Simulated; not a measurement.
## MgTe: convergence and level of theory in optics

Aim: to see which settings the spectrum of MgTe depends on, and what each costs.

Calculated with an electronic-structure code; DFT, PBE, plane-wave PAW, default files, scalar-relativistic, independent-particle optical response without local fields.

### 1. Starting point

Symmetry: F-43m, No. 216, cubic system. The conventional cell has a = 6.464 Å, b = 6.464 Å, c = 6.464 Å, α = 90.00°, β = 90.00°, γ = 90.00°. Nearest to Te lie 4 Mg at 2.80 Å. Nearest to Mg lie 4 Te at 2.80 Å. Farther neighbours and most contacts between anions are not listed.

### 2. Spectrum

The spectrum is a sum over vertical transitions between filled and empty bands at the fixed density, so many empty bands are needed.

input.yaml

```yaml
crystal:
  lattice:
    - [0.0, 3.2319988239, 3.2319988239]
    - [3.2319988239, 0.0, 3.2319988239]
    - [3.2319988239, 3.2319988239, 0.0]
  atoms:
    - { symbol: Te, position: [0.25, 0.25, 0.25] }
    - { symbol: Mg, position: [0.0, 0.0, 0.0] }
kpoints:
  mp_grid: { grid: [6, 6, 6] }
scf:
  occupations: { method: fixed }
hamiltonian:
  xc: pbe
  pseudopotentials: { kind: paw }
output:
  optics:
    e_range: [0, 22]
    de: 0.05
    sigma: 0.1
    nscf_kmesh: { grid: [10, 10, 10] }
    bands: { spectra_wanted_up_to: 22 }
```

The run is started by

```console
> dft run input.yaml --threads 4 --pin off --max-ram 8192MiB --backend cpu --events-out ev --progress --plain --runs-dir out
```

Numbers of over 12 decimals in the logs are rounded to 6 here.

Log:

```text
[...]
Crystal: 2 atoms, lattice volume = 67.522 Å³
Basis set: ecut = 420 eV, 1363 PW (Γ)
Bands: 17, of which v1, the nominal top of the filled ones, is band 13 counted from 1 (12 counted from 0)
[...]
Space group: F-43m (ITA 216), of the structure as read, at distance tolerance 4.1e-5 Å
k-points: 16 of 216 (time reversal used)
[...]
preconditioner: auto → none  [insulator: Δε(μ)=2.409 eV  Ē_g=9.136 eV  n_scr=14 (ndim 8)  ℏωp=12.8 eV  f_vac=0.114  ε∞_Penn≈3.0]
[...]
SCF 1 converged in 7 iterations: F = -8905.518861 eV  dr2 = 9.10e-12
[...]
SCF converged after 7 iterations
Free energy (F): -8905.518861 eV
[...]
Fermi energy:    4.300827 eV
[...]
(head of the table of spectra)
# eps_inf(xx yy zz) = 6.053128 6.053128 6.053128
# eps_inf_bands = all
# eps_inf_summed_bands(xx yy zz) = 6.023566 6.023566 6.023566
# eps_inf_completed(xx yy zz) = 6.053128 6.053128 6.053128
# k_sum = mesh_cells
# eps2_relative_error = 0.0009
# eps_inf_relative_error = 0.0038
# f_sum_n_eff(xx yy zz) = 15.975415 15.975415 15.975415 of n_electrons = 26.000000
# f_sum_n_eff_momentum_only(xx yy zz) = 8.379339 8.379339 8.379339
# n_bands = 48
# n_bands_set_by = photon_energy
# valid_up_to_ev = 31.035955
# evaluated_top_ev = 108.050000
# all_electron_strengths = true
# band_completion = completed
# lanczos_steps = 5
# wanted_up_to_ev = 22.000000
# change_inside_cells = 0.0002 (estimated)
```

Run time: 11 s. Hardware: 4 threads of Arm Neoverse V2, shared host; peak memory 0.76 GiB.

Read-outs, printed or worked out from the files:

| Item | Value |
| --- | --- |
| electronic dielectric constant ε∞, mean over x, y and z (by symmetry where fewer were run) | 6.053 |
| absorption onset, first axis (α over 10⁴ cm⁻¹, or the direct gap if that lies higher) | 2.451 eV |
| main peak of Im epsilon, first axis | 4.625 eV |
| centre of weight of the strongest loss peak in the window | 13.83 eV |
| photocurrent from vertical transitions in a film 500 nm thick on a perfect mirror (two passes), AM1.5G, no front reflection, all carriers collected | 6.630 mA/cm² |
| least direct gap on the mesh | 2.420 eV |
| bands summed | 48 |
| spectra valid up to | 31.04 eV |
| program's estimate of the k-sum error in Im epsilon | 0.09 % |
| electrons in the f-sum | 15.98 |

Im ε, any direction against photon energy; read off at these points:

| photon energy (eV) | Im ε, any direction |
| --- | --- |
| 2.00 | 0 |
| 2.50 | 0.363 |
| 3.00 | 1.07 |
| 3.50 | 2.02 |
| 4.00 | 7.46 |
| 4.50 | 17.5 |
| 4.60 | 21.7 |
| 5.00 | 11.0 |
| 5.50 | 6.43 |
| 6.00 | 9.96 |
| 6.50 | 6.56 |
| 7.00 | 4.05 |
| 7.50 | 3.14 |
| 8.00 | 2.49 |
| 8.50 | 1.96 |
| 9.00 | 1.34 |
| 9.50 | 1.03 |
| 10.00 | 0.944 |
| 10.50 | 0.601 |
| 11.00 | 0.485 |
| 11.50 | 0.431 |
| 12.00 | 0.443 |
| 12.50 | 0.410 |
| 13.00 | 0.408 |
| 13.50 | 0.389 |
| 14.00 | 0.320 |
| 14.50 | 0.454 |
| 15.00 | 0.314 |
| 15.50 | 0.254 |
| 16.00 | 0.228 |
| 16.50 | 0.219 |
| 17.00 | 0.189 |
| 17.50 | 0.170 |
| 18.00 | 0.159 |
| 18.50 | 0.136 |
| 19.00 | 0.117 |
| 19.50 | 0.121 |
| 20.00 | 0.110 |
| 20.50 | 0.0816 |
| 21.00 | 0.0745 |
| 21.50 | 0.0639 |
| 22.00 | 0.0557 |

### 3. Sum at the mesh points, 9×9×9

How good is the plain sum over mesh points?

Changes to input.yaml since step 2:

```diff
@@ -20,3 +20,4 @@
     sigma: 0.1
-    nscf_kmesh: { grid: [10, 10, 10] }
+    nscf_kmesh: { grid: [9, 9, 9] }
+    kdotp_interpolation: "off"
     bands: { spectra_wanted_up_to: 22 }
```

Log:

```text
[...]
Crystal: 2 atoms, lattice volume = 67.522 Å³
Basis set: ecut = 420 eV, 1363 PW (Γ)
Bands: 17, of which v1, the nominal top of the filled ones, is band 13 counted from 1 (12 counted from 0)
[...]
k-points: 16 of 216 (time reversal used)
[...]
SCF 1 converged in 7 iterations: F = -8905.518861 eV  dr2 = 9.10e-12
[...]
SCF converged after 7 iterations
Free energy (F): -8905.518861 eV
[...]
Fermi energy:    4.300827 eV
[...]
(head of the table of spectra)
# eps_inf(xx yy zz) = 6.066726 6.066726 6.066726
# eps_inf_bands = all
# eps_inf_summed_bands(xx yy zz) = 6.037177 6.037177 6.037177
# eps_inf_completed(xx yy zz) = 6.066726 6.066726 6.066726
# k_sum = mesh_points (output.optics.kdotp_interpolation: off)
# eps_inf_relative_error = 0.0063
# f_sum_n_eff(xx yy zz) = 15.975902 15.975902 15.975902 of n_electrons = 26.000000
# f_sum_n_eff_momentum_only(xx yy zz) = 8.381290 8.381290 8.381290
# n_bands = 48
# n_bands_set_by = photon_energy
# valid_up_to_ev = 31.053000
# evaluated_top_ev = 108.000000
# all_electron_strengths = true
# band_completion = completed
# lanczos_steps = 5
# wanted_up_to_ev = 22.000000
```

The job ended after 4.6 s (4 threads; peak memory 0.38 GiB; 16 s of CPU time).

This step gave:

* electronic dielectric constant ε∞, mean over x, y and z (by symmetry where fewer were run): 6.067
* centre of weight of the strongest loss peak in the window: 13.78 eV
* spectra valid up to: 31.05 eV

The sum runs over mesh points 0.19 Å⁻¹ apart with no interpolation, so peaks are partly noise of the mesh and static values carry its error.

The Im ε has structure finer than the step of the table below, so its rows give means over 1 eV, whole bins alone (the curve runs from 0 to 22 eV). Peaks (eV: height): base run 4.6: 21.7, 6.0: 10.0; sum at the mesh points, 9×9×9 3.0: 3.26, 3.6: 9.81, 4.2: 17.4, 4.7: 20.6, 5.6: 11.2, 6.0: 10.8.

The runs together. Table of Im ε by photon energy; means over each step:

| photon energy (eV) | base run | sum at the mesh points, 9×9×9 |
| --- | --- | --- |
| 1 | 0 | 0 |
| 2 | 0.0287 | 0.155 |
| 3 | 1.10 | 0.961 |
| 4 | 8.38 | 8.73 |
| 5 | 12.4 | 12.4 |
| 6 | 8.68 | 8.17 |
| 7 | 4.32 | 4.52 |
| 8 | 2.47 | 2.53 |
| 9 | 1.42 | 1.37 |
| 10 | 0.853 | 0.886 |
| 11 | 0.488 | 0.462 |
| 12 | 0.430 | 0.423 |
| 13 | 0.417 | 0.423 |
| 14 | 0.378 | 0.373 |
| 15 | 0.333 | 0.338 |
| 16 | 0.230 | 0.256 |
| 17 | 0.189 | 0.177 |
| 18 | 0.154 | 0.155 |
| 19 | 0.122 | 0.120 |
| 20 | 0.108 | 0.106 |
| 21 | 0.0707 | 0.0684 |

ε∞ goes from 6.05 to 6.07, the least direct gap stays at 2.42 eV and the centre of weight of the strongest loss peak stays at 13.8 eV, in 41 % of the base run's time.

### 4. Norm-conserving files

The geometry of step 2 again, with the potentials and the cutoff changed.

Another family of potentials for the same physics.

This step: DFT, PBE, plane waves, norm-conserving files, scalar-relativistic, independent-particle optical response without local fields.

input.yaml, the sections that differ from step 3:

```yaml
hamiltonian:
  xc: pbe
  pseudopotentials: { kind: nc }
output:
  optics:
    e_range: [0, 22]
    de: 0.05
    sigma: 0.1
    nscf_kmesh: { grid: [10, 10, 10] }
    bands: { spectra_wanted_up_to: 22 }
# crystal, kpoints, scf: as in step 3
```

The cutoff isn't typed and follows the default for these files.

Log:

```text
[...]
Crystal: 2 atoms, lattice volume = 67.522 Å³
Basis set: ecut = 1142.878222 eV, 5961 PW (Γ)
Bands: 17, of which v1, the nominal top of the filled ones, is band 13 counted from 1 (12 counted from 0)
[...]
k-points: 16 of 216 (time reversal used)
[...]
SCF 1 converged in 7 iterations: F = -4581.505647 eV  dr2 = 2.61e-9
[...]
SCF converged after 7 iterations
Free energy (F): -4581.505647 eV
[...]
Fermi energy:    4.325212 eV
[...]
(head of the table of spectra)
# eps_inf(xx yy zz) = 6.073810 6.073810 6.073810
# eps_inf_bands = all
# eps_inf_summed_bands(xx yy zz) = 6.041079 6.041079 6.041079
# eps_inf_completed(xx yy zz) = 6.073810 6.073810 6.073810
# k_sum = mesh_cells
# eps2_relative_error = 0.0013
# eps_inf_relative_error = 0.0038
# f_sum_n_eff(xx yy zz) = 16.240896 16.240896 16.240896 of n_electrons = 26.000000
# f_sum_n_eff_momentum_only(xx yy zz) = 19.092249 19.092249 19.092249
# n_bands = 49
# n_bands_set_by = photon_energy
# valid_up_to_ev = 31.748834
# evaluated_top_ev = 109.350000
# band_completion = completed
# lanczos_steps = 8
# wanted_up_to_ev = 22.000000
# change_inside_cells = 0.0002 (estimated)
```

Elapsed: 34 s, on 4 threads; peak memory 1.2 GiB; 2.2 min of CPU time.

Numbers from this step:

```
electronic dielectric constant ε∞, mean over x, y and z (by symmetry where fewer were run)                                                          : 6.074
absorption onset, first axis (α over 10⁴ cm⁻¹, or the direct gap if that lies higher)                                                               : 2.443 eV
main peak of Im epsilon, first axis                                                                                                                 : 4.621 eV
centre of weight of the strongest loss peak in the window                                                                                           : 13.81 eV
photocurrent from vertical transitions in a film 500 nm thick on a perfect mirror (two passes), AM1.5G, no front reflection, all carriers collected : 6.730 mA/cm²
least direct gap on the mesh                                                                                                                        : 2.413 eV
bands summed                                                                                                                                        : 49
spectra valid up to                                                                                                                                 : 31.75 eV
program's estimate of the k-sum error in Im epsilon                                                                                                 : 0.13 %
electrons in the f-sum                                                                                                                              : 16.24
```

The Im ε has structure finer than the step of the table below, so its rows give means over 1 eV, whole bins alone (the curve runs from 0 to 22 eV). Peaks (eV: height): base run 4.6: 21.7, 6.0: 10.0; norm-conserving files 4.6: 21.9, 6.0: 10.0.

The runs together. Im ε against photon energy; means over each step:

| photon energy (eV) | base run | norm-conserving files |
| --- | --- | --- |
| 1 | 0 | 0 |
| 2 | 0.0287 | 0.0316 |
| 3 | 1.10 | 1.12 |
| 4 | 8.38 | 8.46 |
| 5 | 12.4 | 12.4 |
| 6 | 8.68 | 8.68 |
| 7 | 4.32 | 4.32 |
| 8 | 2.47 | 2.47 |
| 9 | 1.42 | 1.42 |
| 10 | 0.853 | 0.854 |
| 11 | 0.488 | 0.489 |
| 12 | 0.430 | 0.431 |
| 13 | 0.417 | 0.418 |
| 14 | 0.378 | 0.378 |
| 15 | 0.333 | 0.334 |
| 16 | 0.230 | 0.231 |
| 17 | 0.189 | 0.189 |
| 18 | 0.154 | 0.154 |
| 19 | 0.122 | 0.123 |
| 20 | 0.108 | 0.108 |
| 21 | 0.0707 | 0.0712 |

ε∞ goes from 6.05 to 6.07, the least direct gap goes from 2.42 to 2.41 eV, the onset goes from 2.45 to 2.44 eV and the main peak stays at 4.62 eV, at 3.0 times the base run's time.

### 5. Cost and result

Times are for 4 threads of Arm Neoverse V2, shared host. The runs compared:

| no. | run | electronic dielectric constant ε∞, mean over x, y and z (by symmetry where fewer were run) | centre of weight of the strongest loss peak in the window (eV) | least direct gap on the mesh (eV) | time | memory (GiB) |
| --- | --- | --- | --- | --- | --- | --- |
| 1 | spectrum | 6.053 | 13.83 | 2.420 | 11 s | 0.76 |
| 2 | sum at the mesh points, 9×9×9 (k not converged) | 6.067 | 13.78 | 2.420 | 4.6 s | 0.38 |
| 3 | norm-conserving files | 6.074 | 13.81 | 2.413 | 34 s | 1.2 |

### 6. Summary of results

```yaml
electronic_dielectric_constant_eps_infinity_mean_over_x_y_and_z_by_symmetry_where_fewer_were_run_independent_particles: 6.05
absorption_onset_first_axis_alpha_over_1e4_cm_minus1_or_the_direct_gap_if_that_lies_higher: 2.45 eV
main_peak_of_im_epsilon_first_axis: 4.62 eV
centre_of_weight_of_the_strongest_loss_peak_in_the_window_first_axis: 13.8 eV
photocurrent_from_vertical_transitions_in_a_film_500_nm_thick_on_a_perfect_mirror_two_passes_am1p5g_no_front_reflection_all_carriers_collected: 6.63 mA/cm²
```

In words: ε∞ changes by under 1 % in “norm-conserving files” and “sum at the mesh points, 9×9×9”. The absorption coefficient passes 10⁴ cm⁻¹ at 2.45 eV, inside the visible range. Excitons and phonon-assisted transitions are missing, and so are local fields; PBE gaps are as a rule too small, which pulls the onset down and ε∞ up. In the base run ε includes the program's bounded estimate of what the bands above those summed add. Spin-orbit coupling is left out although heavy atoms are present.

[Logs are printed without paths, hosts, clocks, repeated set-up lines and the standing remarks that a program may print on its own settings, such as how far it seeks lower states.]

[Hosts, paths, dates, database ids (printed as entryN), source tags and the programs' standing remarks are cut or masked in the printed files.]
